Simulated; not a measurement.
**Relaxing glassy 77ZrO2-23SiO2 (mol %) (90 atoms)**

Aim: bring glassy 77ZrO2-23SiO2 (mol %) (90 atoms) to a nearby minimum of the energy and see what moves.

Main program and level: unnamed code; Kohn-Sham DFT, r2SCAN, PAW (set soft_2), plane waves.

### Step 1. Set-up

The cell holds 90 atoms: 23 Zr, 7 Si and 60 O. Cell: a = 10.551 Å, b = 10.551 Å, c = 10.551 Å, α = 90.0°, β = 90.0°, γ = 90.0°. 90 atoms (23 Zr, 7 Si, 60 O) placed at random at 4.39 g/cm³, melted at 4000 K for 10 ps at fixed volume with the Morse and Coulomb pair potential with partial charges (Pedone, Malavasi, Menziani, Cormack and Segre, J. Phys. Chem. B 110, 11780 (2006)). Quenched from 1800 K to 300 K at 50 K/ps and fixed volume, held 10 ps at zero pressure, then minimised at fixed cell.

Limits known from the start: The quench rate of 50 K/ps far exceeds what a furnace or splat quench reaches, so expect more defects and frozen-in strain than in a real sample. The starting topology of bonds comes from the classical model. Only the Γ point is sampled, in a cell whose shortest periodic width is 11 Å.

### Step 2. Single point at the start

A single point comes first, to see the forces before anything moves.

Contents of input.yaml:

```yaml
crystal:
  lattice:
    - [10.55091, 0.0, 0.0]
    - [0.0, 10.55091, 0.0]
    - [0.0, 0.0, 10.55091]
  atoms:
    - { symbol: Zr, position: [0.13118, 0.66354, 0.18394] }
    - { symbol: Zr, position: [0.97556, 0.19603, 0.31899] }
    - { symbol: Zr, position: [0.23315, 0.5175, 0.50047] }
    - { symbol: Zr, position: [0.42636, 0.65947, 0.276] }
    - { symbol: Zr, position: [0.08428, 0.99393, 0.11319] }
    - { symbol: Zr, position: [0.62882, 0.6012, 0.51697] }
    - { symbol: Zr, position: [0.38522, 0.61207, 0.75024] }
    - { symbol: Zr, position: [0.94314, 0.35496, 0.62231] }
    - { symbol: Zr, position: [0.92016, 0.70524, 0.61835] }
    - { symbol: Zr, position: [0.926, 0.75113, 0.96933] }
    - { symbol: Zr, position: [0.65593, 0.82485, 0.7471] }
    - { symbol: Zr, position: [0.35701, 0.41466, 0.05486] }
    - { symbol: Zr, position: [0.38985, 0.84276, 0.99173] }
    - { symbol: Zr, position: [0.43137, 0.93201, 0.50764] }
    - { symbol: Zr, position: [0.78988, 0.04459, 0.54339] }
    - { symbol: Zr, position: [0.17408, 0.84174, 0.71388] }
    - { symbol: Zr, position: [0.80497, 0.60629, 0.27901] }
    - { symbol: Zr, position: [0.46668, 0.09961, 0.75035] }
    - { symbol: Zr, position: [0.05918, 0.38815, 0.04067] }
    - { symbol: Zr, position: [0.6045, 0.61162, 0.99124] }
    - { symbol: Zr, position: [0.97094, 0.14815, 0.84169] }
    - { symbol: Zr, position: [0.7715, 0.34798, 0.03784] }
    - { symbol: Zr, position: [0.64023, 0.86093, 0.24968] }
    - { symbol: Si, position: [0.41239, 0.23058, 0.44004] }
    - { symbol: Si, position: [0.22933, 0.3304, 0.77639] }
    - { symbol: Si, position: [0.09398, 0.91946, 0.42972] }
    - { symbol: Si, position: [0.63641, 0.39966, 0.74532] }
    - { symbol: Si, position: [0.68353, 0.31063, 0.35198] }
    - { symbol: Si, position: [0.31128, 0.11881, 0.19457] }
    - { symbol: Si, position: [0.80297, 0.04192, 0.06794] }
    - { symbol: O, position: [0.73876, 0.65347, 0.67999] }
    - { symbol: O, position: [0.97908, 0.03204, 0.44125] }
    - { symbol: O, position: [0.02999, 0.31726, 0.45569] }
    - { symbol: O, position: [0.79624, 0.16072, 0.97371] }
    - { symbol: O, position: [0.62057, 0.0061, 0.66508] }
    - { symbol: O, position: [0.87539, 0.16867, 0.6714] }
    - { symbol: O, position: [0.31317, 0.7056, 0.11774] }
    - { symbol: O, position: [0.51457, 0.72892, 0.84821] }
    - { symbol: O, position: [0.44265, 0.56166, 0.4502] }
    - { symbol: O, position: [0.92854, 0.3252, 0.17066] }
    - { symbol: O, position: [0.42788, 0.1317, 0.55398] }
    - { symbol: O, position: [0.29156, 0.99063, 0.10456] }
    - { symbol: O, position: [0.62149, 0.67608, 0.32236] }
    - { symbol: O, position: [0.39133, 0.12926, 0.32005] }
    - { symbol: O, position: [0.00943, 0.73978, 0.78962] }
    - { symbol: O, position: [0.00737, 0.5804, 0.03264] }
    - { symbol: O, position: [0.26347, 0.68493, 0.61621] }
    - { symbol: O, position: [0.81514, 0.77798, 0.17562] }
    - { symbol: O, position: [0.02302, 0.53448, 0.59908] }
    - { symbol: O, position: [0.53816, 0.77453, 0.58544] }
    - { symbol: O, position: [0.43722, 0.51481, 0.91339] }
    - { symbol: O, position: [0.09073, 0.2836, 0.73446] }
    - { symbol: O, position: [0.67141, 0.44259, 0.89248] }
    - { symbol: O, position: [0.90115, 0.95502, 0.98186] }
    - { symbol: O, position: [0.2114, 0.39259, 0.91823] }
    - { symbol: O, position: [0.82601, 0.8837, 0.65481] }
    - { symbol: O, position: [0.49804, 0.97964, 0.90125] }
    - { symbol: O, position: [0.54245, 0.76777, 0.1017] }
    - { symbol: O, position: [0.30772, 0.33586, 0.44725] }
    - { symbol: O, position: [0.72382, 0.45595, 0.38824] }
    - { symbol: O, position: [0.32213, 0.21969, 0.79532] }
    - { symbol: O, position: [0.75774, 0.40044, 0.6546] }
    - { symbol: O, position: [0.99237, 0.58482, 0.29113] }
    - { symbol: O, position: [0.07451, 0.17044, 0.00795] }
    - { symbol: O, position: [0.35166, 0.23367, 0.11079] }
    - { symbol: O, position: [0.0888, 0.81129, 0.05467] }
    - { symbol: O, position: [0.15521, 0.13208, 0.24322] }
    - { symbol: O, position: [0.19943, 0.46606, 0.15404] }
    - { symbol: O, position: [0.6706, 0.96527, 0.41081] }
    - { symbol: O, position: [0.48991, 0.51646, 0.15147] }
    - { symbol: O, position: [0.24082, 0.64091, 0.34661] }
    - { symbol: O, position: [0.08874, 0.87419, 0.28535] }
    - { symbol: O, position: [0.27611, 0.44787, 0.68943] }
    - { symbol: O, position: [0.79138, 0.21185, 0.41117] }
    - { symbol: O, position: [0.67819, 0.00328, 0.12679] }
    - { symbol: O, position: [0.74279, 0.74218, 0.91368] }
    - { symbol: O, position: [0.90795, 0.06635, 0.18287] }
    - { symbol: O, position: [0.75028, 0.53354, 0.10488] }
    - { symbol: O, position: [0.57748, 0.26374, 0.75971] }
    - { symbol: O, position: [0.67834, 0.29281, 0.20222] }
    - { symbol: O, position: [0.05824, 0.82533, 0.54467] }
    - { symbol: O, position: [0.8124, 0.68764, 0.45755] }
    - { symbol: O, position: [0.55204, 0.2867, 0.41738] }
    - { symbol: O, position: [0.45192, 0.85096, 0.3294] }
    - { symbol: O, position: [0.27717, 0.75054, 0.85622] }
    - { symbol: O, position: [0.92301, 0.34898, 0.90403] }
    - { symbol: O, position: [0.23523, 0.95482, 0.46537] }
    - { symbol: O, position: [0.54107, 0.50295, 0.67781] }
    - { symbol: O, position: [0.35177, 0.9384, 0.69198] }
    - { symbol: O, position: [0.08929, 0.00159, 0.78938] }
kpoints:
  mp_grid: { grid: [1, 1, 1] }
hamiltonian:
  xc: r2scan
scf:
  occupations: { method: fixed }
output:
  forces: true
```

On the command line:

```
> dft run input.yaml --threads 4 --pin off --max-ram 8192MiB --backend cpu --events-out ev --progress --plain --runs-dir out
```

Numbers of over 12 decimals in the logs are rounded to 6 here.

The program printed:

```text
Engine: dft, aarch64-unknown-linux-gnu
Pseudopotentials: kind: paw
Pseudopotential: Zr, paw, valence charge 12, recommended cutoff 500 eV (meta_gga), Zr.paw
Pseudopotential: Si, paw, valence charge 4, recommended cutoff 500 eV (meta_gga), Si.paw
Pseudopotential: O, paw, valence charge 6, recommended cutoff 500 eV (meta_gga), O.paw
[... 6 lines on functional and potentials left out ...]
Crystal: 90 atoms, lattice volume = 1174.545 Å³
Basis set: ecut = 500 eV, 29855 PW (Γ), exchange–correlation on 320×320×320 points (64 copies of the dense FFT grid, shifted against one another)
Bands: 422, of which v1, the nominal top of the filled ones, is band 332 counted from 1 (331 counted from 0)
Symmetry: 1 space group operations
Space group: P1 (ITA 1), of the structure as read, at distance tolerance 1.1e-4 Å
k-points: 1
[... 10 lines on functional and potentials left out ...]
Initial density: superposition of atomic densities (neutral atoms: chi_scale 0, normalization atom), corrected by the library's trained network
Initial wavefunctions: pseudopotential atomic-orbital guess
Functional: x = r2scan, c = r2scan; τ floored in thin density (d = 2e-4 eV/Å³)
SCF iter   1: F=—  HF=-135219.588040 eV  |F-HF|=—  |Δ(HF+E_count)|=         —  Δρ=1.40e-2  dr2=2.99e0  dr2_τ=6.11e0  ethr=1.77e-3  ⟨swp⟩=5.0  Hψ=1237  notcnv=0  defer=87
preconditioner: auto → Resta (q_TF=auto, 2.481 Å⁻¹)  ε∞=3.5  [insulator: Δε(μ)=3.991 eV  Ē_g=17.026 eV  n_scr=304 (ndim 8)  ℏωp=26.9 eV  f_vac=0.086  ε∞_Penn≈3.5]
SCF iter   2: F=—  HF=-135221.047910 eV  |F-HF|=—  |Δ(HF+E_count)|=    1.46e0  Δρ=6.87e-3  dr2=2.50e-1  dr2_τ=1.26e-1  ethr=4.50e-4  ⟨swp⟩=2.0  Hψ=684  notcnv=0  defer=82
SCF iter   3: F=—  HF=-135221.033901 eV  |F-HF|=—  |Δ(HF+E_count)|=   1.40e-2  Δρ=3.04e-3  dr2=6.92e-2  dr2_τ=7.30e-3  ethr=3.77e-5  ⟨swp⟩=2.0  Hψ=534  notcnv=0  defer=88
SCF iter   4: F=—  HF=-135221.031152 eV  |F-HF|=—  |Δ(HF+E_count)|=   2.75e-3  Δρ=9.64e-4  dr2=8.72e-3  dr2_τ=1.69e-3  ethr=1.04e-5  ⟨swp⟩=3.0  Hψ=654  notcnv=0  defer=88
SCF iter   5: F=—  HF=-135221.030245 eV  |F-HF|=—  |Δ(HF+E_count)|=   9.06e-4  Δρ=2.88e-4  dr2=7.91e-4  dr2_τ=1.29e-4  ethr=1.31e-6  ⟨swp⟩=2.0  Hψ=577  notcnv=0  defer=88
SCF iter   6: F=—  HF=-135221.030397 eV  |F-HF|=—  |Δ(HF+E_count)|=   1.52e-4  Δρ=1.19e-4  dr2=1.51e-4  dr2_τ=2.18e-5  ethr=1.19e-7  ⟨swp⟩=2.0  Hψ=532  notcnv=0  defer=84
SCF iter   7: F=—  HF=-135221.030395 eV  |F-HF|=—  |Δ(HF+E_count)|=   1.96e-6  Δρ=3.88e-5  dr2=1.79e-5  dr2_τ=1.85e-6  ethr=2.27e-8  ⟨swp⟩=2.0  Hψ=539  notcnv=0  defer=82
SCF iter   8: F=—  HF=-135221.030470 eV  |F-HF|=—  |Δ(HF+E_count)|=   7.45e-5  Δρ=1.98e-5  dr2=4.54e-6  dr2_τ=5.00e-7  ethr=2.70e-9  ⟨swp⟩=2.0  Hψ=662  notcnv=0  defer=83
SCF iter   9: F=—  HF=-135221.030469 eV  |F-HF|=—  |Δ(HF+E_count)|=   1.05e-7  Δρ=7.21e-6  dr2=6.62e-7  dr2_τ=6.26e-8  ethr=6.84e-10  ⟨swp⟩=2.0  Hψ=581  notcnv=0  defer=83
SCF iter  10: F=-135221.030470 eV  HF=-135221.030470 eV  |F-HF|=3.79e-8  |Δ(HF+E_count)|=   8.04e-8  Δρ=2.44e-6  dr2=6.45e-8  dr2_τ=7.69e-9  ethr=1.51e-11  ⟨swp⟩=4.0  Hψ=1279  notcnv=0
SCF 1 converged in 10 iterations: F = -135221.030470 eV  dr2 = 6.45e-8
  greatest PAW one-centre occupation: 0.992 electrons in one spin orbital (limit 2), on the Zr atom at site 18 (counted from 0), in its partial waves of l = 1
SCF converged after 10 iterations
Free energy (F): -135221.030470 eV
Harris-Foulkes:  -135221.030470 eV  (|F-HF|=3.79e-8)
Internal energy: -135221.030470 eV  (E = F + TS)
E sigma→0 (E₀):  -135221.030470 eV
Fermi energy:    7.383231 eV
--- Per-component energies (eV) ---
  E_band       = -4305.509959
  E_kinetic    = 18622.062847
  E_local      = -45186.011345  (includes V_loc(G=0)·N_el)
  E_nonlocal   = 4731.389449
  E_hartree    = 16251.293175
  E_xc         = -8401.998891
  E_vxc        = -11630.473707  (∫ρ·V_xc dr)
  E_paw        = -81547.418748  (= ΣΔE_a)
  E_vpaw       = -4063.635794  (= ΣTr[D̂ρ^β])
  E_aug_tail   = 0.062655  (compensation charges beyond the density's cutoff)
  E_vtau       = 718.495676  (kinetic-family band-sum trace: ∫τ·v_τ [+ j·A + Jᵃ·Aᵃ] dr)
  E_ewald      = -39684.169067
  E_core_change = -6.240544  (= ΣΔE_core)
  E_smearing   = -0.000000  (= −TS)
  E_closure    = 0.000000  (closes the sum)
  Σ components = -135221.030470   (vs F -135221.030470, Δ=0.00e0)
--- Forces (eV/Å), atoms counted from 1 ---
  atom   1  Zr    -1.42857473    -0.12941611     0.69129537
  atom   2  Zr     0.43572461     1.13914049     0.54638158
  atom   3  Zr     0.49772777     0.18879704    -1.04523093
  atom   4  Zr     0.06541802    -0.39751788     0.08952092
  atom   5  Zr    -1.30706483    -0.11330183    -0.64076229
  atom   6  Zr     0.33710821     0.41791359     0.22530554
  atom   7  Zr     0.43012338     0.76204302     0.23461821
  atom   8  Zr     0.22065250     0.69522777    -1.47979120
  atom   9  Zr    -1.55748093    -0.85715934    -0.75684548
  atom  10  Zr    -0.07283054    -0.82558609    -0.25160138
  atom  11  Zr     0.30691471     0.10897661    -1.06586062
  atom  12  Zr     0.27808772     0.18032428     1.41192441
  atom  13  Zr     0.47593375     0.10457072    -0.76419994
  atom  14  Zr    -0.40547756     0.10320301    -0.26307588
[...]
atom  89  O      0.13153692    -0.18226106    -0.73729606
  atom  90  O     -0.14152184    -0.15550875    -0.10121502
  max |Σ_I F_I| component: 7.67e-5 eV/Å
```

The job ended after 35 s (4 threads of Arm Neoverse V2, shared host; peak memory 3.2 GiB; 2.2 min of CPU time).

The run gave:

```yaml
free_energy: -135221.0305 eV
free_energy_per_atom: -1502.4559 eV/atom
scf_cycles: 10
r_m_s_force_component: 0.7191 eV/Å
longest_force: 3.183 eV/Å
fermi_energy: 7.383 eV
```

The r.m.s. force component of 0.72 eV/Å sets the starting point.

Neighbours are counted within 2.82 Å (O-Zr), 2.12 Å (O-Si).

Length of the force by element and coordination:

```csv
element,coordination,atoms,mean length of the force (eV/Å),spread,least,most
O,all,60,0.829,0.593,0.111,3.18
O,2,14,1.48,0.781,0.233,3.18
O,3,41,0.629,0.334,0.111,1.41
O,4,5,0.637,0.222,0.359,1.03
Si,all,7,1.49,0.867,0.316,3.12
Zr,all,23,1.40,0.702,0.413,3.18
Zr,5,2,1.55,0.0997,1.45,1.65
Zr,6,14,1.55,0.688,0.843,3.18
Zr,7,7,1.07,0.715,0.413,2.43
```

### Step 3. Relaxation

The atoms are relaxed in the fixed cell, aiming at the force tolerance of the input.

input.yaml, as its differences from that of step 2:

```diff
@@ -15 +15,4 @@
   forces: true
+relax:
+  f_tol: 0.05
+  max_steps: 120
```

The program printed:

```text
[...]
Crystal: 90 atoms, lattice volume = 1174.545 Å³
Basis set: ecut = 500 eV, 29855 PW (Γ), exchange–correlation on 320×320×320 points (64 copies of the dense FFT grid, shifted against one another)
Bands: 422, of which v1, the nominal top of the filled ones, is band 332 counted from 1 (331 counted from 0)
Symmetry: 1 space group operations
[...]
k-points: 1
[...]
SCF iter   1: F=—  HF=-135219.588036 eV  |F-HF|=—  |Δ(HF+E_count)|=         —  Δρ=1.40e-2  dr2=2.99e0  dr2_τ=6.11e0  ethr=1.77e-3  ⟨swp⟩=5.0  Hψ=1237  notcnv=0  defer=87
[...]
SCF iter   7: F=-135221.030465 eV  HF=-135221.030462 eV  |F-HF|=2.05e-6  |Δ(HF+E_count)|=   6.98e-6  Δρ=3.82e-5  dr2=1.79e-5  dr2_τ=1.79e-6  ethr=9.41e-9  ⟨swp⟩=2.0  Hψ=1297  notcnv=0
SCF 1 converged in 7 iterations: F = -135221.030465 eV  dr2 = 1.79e-5
[...]
relax step   1: F+E_penalty+E_count = -135221.03046455 eV  Δ(F+E_penalty+E_count) = +0.000e0 eV  max|allowed force component| = 3.104e0 eV/Å  Δτ_max = 0.0000 Å  (7 SCF iters, dr2 threshold 6.25e-5 eV, accepted)
[...]
relax step   2: F+E_penalty+E_count = -135222.63484906 eV  Δ(F+E_penalty+E_count) = -1.604e0 eV  max|allowed force component| = 1.756e0 eV/Å  Δτ_max = 0.1528 Å  (7 SCF iters, dr2 threshold 1.00e-4 eV, accepted)
[...]
relax step   3: F+E_penalty+E_count = -135223.35249392 eV  Δ(F+E_penalty+E_count) = -7.176e-1 eV  max|allowed force component| = 1.071e0 eV/Å  Δτ_max = 0.0811 Å  (6 SCF iters, dr2 threshold 1.00e-4 eV, accepted)
relax step   4: F+E_penalty+E_count = -135223.98035187 eV  Δ(F+E_penalty+E_count) = -6.279e-1 eV  max|allowed force component| = 7.288e-1 eV/Å  Δτ_max = 0.2000 Å  (7 SCF iters, dr2 threshold 1.00e-4 eV, accepted)
relax step   5: F+E_penalty+E_count = -135224.19656677 eV  Δ(F+E_penalty+E_count) = -2.162e-1 eV  max|allowed force component| = 4.892e-1 eV/Å  Δτ_max = 0.2000 Å  (7 SCF iters, dr2 threshold 1.00e-4 eV, accepted)
relax step   6: F+E_penalty+E_count = -135224.20087108 eV  Δ(F+E_penalty+E_count) = -4.304e-3 eV  max|allowed force component| = 3.036e-1 eV/Å  Δτ_max = 0.1686 Å  (7 SCF iters, dr2 threshold 1.00e-4 eV, accepted)
relax step   7: F+E_penalty+E_count = -135224.27458030 eV  Δ(F+E_penalty+E_count) = -7.371e-2 eV  max|allowed force component| = 9.139e-2 eV/Å  Δτ_max = 0.1665 Å  (7 SCF iters, dr2 threshold 3.55e-5 eV, accepted)
[...]
relax step   8: F+E_penalty+E_count = -135224.28248997 eV  Δ(F+E_penalty+E_count) = -7.910e-3 eV  max|allowed force component| = 4.761e-2 eV/Å  Δτ_max = 0.0293 Å  (9 SCF iters, accepted)
[...]
SCF iter   2: F=-135224.282490 eV  HF=-135224.282490 eV  |F-HF|=1.57e-9  |Δ(HF+E_count)|=   2.01e-9  Δρ=4.43e-7  dr2=2.28e-9  dr2_τ=2.47e-10  ethr=1.02e-12  ⟨swp⟩=3.0  Hψ=941  notcnv=0
SCF 9 converged in 2 iterations: F = -135224.282490 eV  dr2 = 2.28e-9
SCF converged after 2 iterations
Free energy (F): -135224.282490 eV
[...]
Internal energy: -135224.282490 eV  (E = F + TS)
E sigma→0 (E₀):  -135224.282490 eV
Fermi energy:    7.098070 eV
[...]
--- Forces (eV/Å), atoms counted from 1 ---
  atom   1  Zr     0.01357342     0.00914027     0.00509071
  atom   2  Zr     0.02619165    -0.00164601    -0.01182320
  atom   3  Zr     0.00387076     0.01526417    -0.00062121
  atom   4  Zr    -0.00876404     0.00407506    -0.01674165
  atom   5  Zr     0.00120711    -0.00832217     0.00843257
  atom   6  Zr    -0.00809044    -0.00159544     0.01651733
  atom   7  Zr    -0.01428614     0.00034801     0.02754167
  atom   8  Zr     0.00135058    -0.00573818     0.01570916
  atom   9  Zr     0.02347247     0.01101685     0.00929595
  atom  10  Zr     0.00169529     0.00978928    -0.00610987
  atom  11  Zr    -0.00203134     0.00630411     0.00063724
  atom  12  Zr    -0.02688417    -0.03687569    -0.00443409
  atom  13  Zr    -0.00885577     0.00169355    -0.01381740
  atom  14  Zr     0.00001847     0.00550543     0.01709622
[...]
atom  89  O     -0.00037591    -0.00605879    -0.00351505
  atom  90  O     -0.00405633     0.00092814    -0.00714515
  max |Σ_I F_I| component: 9.14e-5 eV/Å
--- Relaxed structure (8 steps of the walk, 8 accepted, 0 SCFs on fresh bases) ---
  F+E_penalty+E_count = -135224.28248997 eV   max|allowed force component| = 4.761e-2 eV/Å
  atoms:
    - { symbol: Zr, position: [0.128053, 0.678312, 0.194344] }
    - { symbol: Zr, position: [0.972186, 0.202616, 0.321065] }
    - { symbol: Zr, position: [0.268540, 0.514965, 0.496769] }
    - { symbol: Zr, position: [0.429193, 0.663227, 0.276894] }
[...]
- { symbol: O, position: [0.089607, -0.0013499, 0.768006] }
```

Run time: 4.2 min. Hardware: 4 threads; peak memory 3.2 GiB.

Relaxation path:

```
step  energy less that of the first step (eV)  largest force component (eV/Å)
   1                                   0.0000                          3.1039
   2                                  -1.6044                          1.7562
   3                                  -2.3220                          1.0707
   4                                  -2.9499                          0.7288
   5                                  -3.1661                          0.4892
   6                                  -3.1704                          0.3036
   7                                  -3.2441                          0.0914
   8                                  -3.2520                          0.0476
```

The atoms that moved most (Å):

```
atom      dx      dy      dz  length
Zr16   0.194   0.190  -0.287   0.396
 Zr3   0.373  -0.027  -0.039   0.376
 O57  -0.279   0.192   0.160   0.375
 O87  -0.033  -0.070   0.300   0.310
 O82   0.007  -0.278   0.042   0.281
Zr14   0.275   0.006  -0.012   0.275
 O48  -0.014   0.010   0.273   0.274
Zr10   0.134  -0.032  -0.217   0.257
```

The relaxation changed the energy by -36.1 meV/atom, and atoms moved by 0.16 Å r.m.s., 0.40 Å at most.

[end of part 1 of 2]

[Logs are printed without paths, hosts, clocks, repeated set-up lines and the standing remarks that a program may print on its own settings, such as how far it seeks lower states.]

[Hosts, paths, dates, database ids (printed as entryN), source tags and the programs' standing remarks are cut or masked in the printed files.]
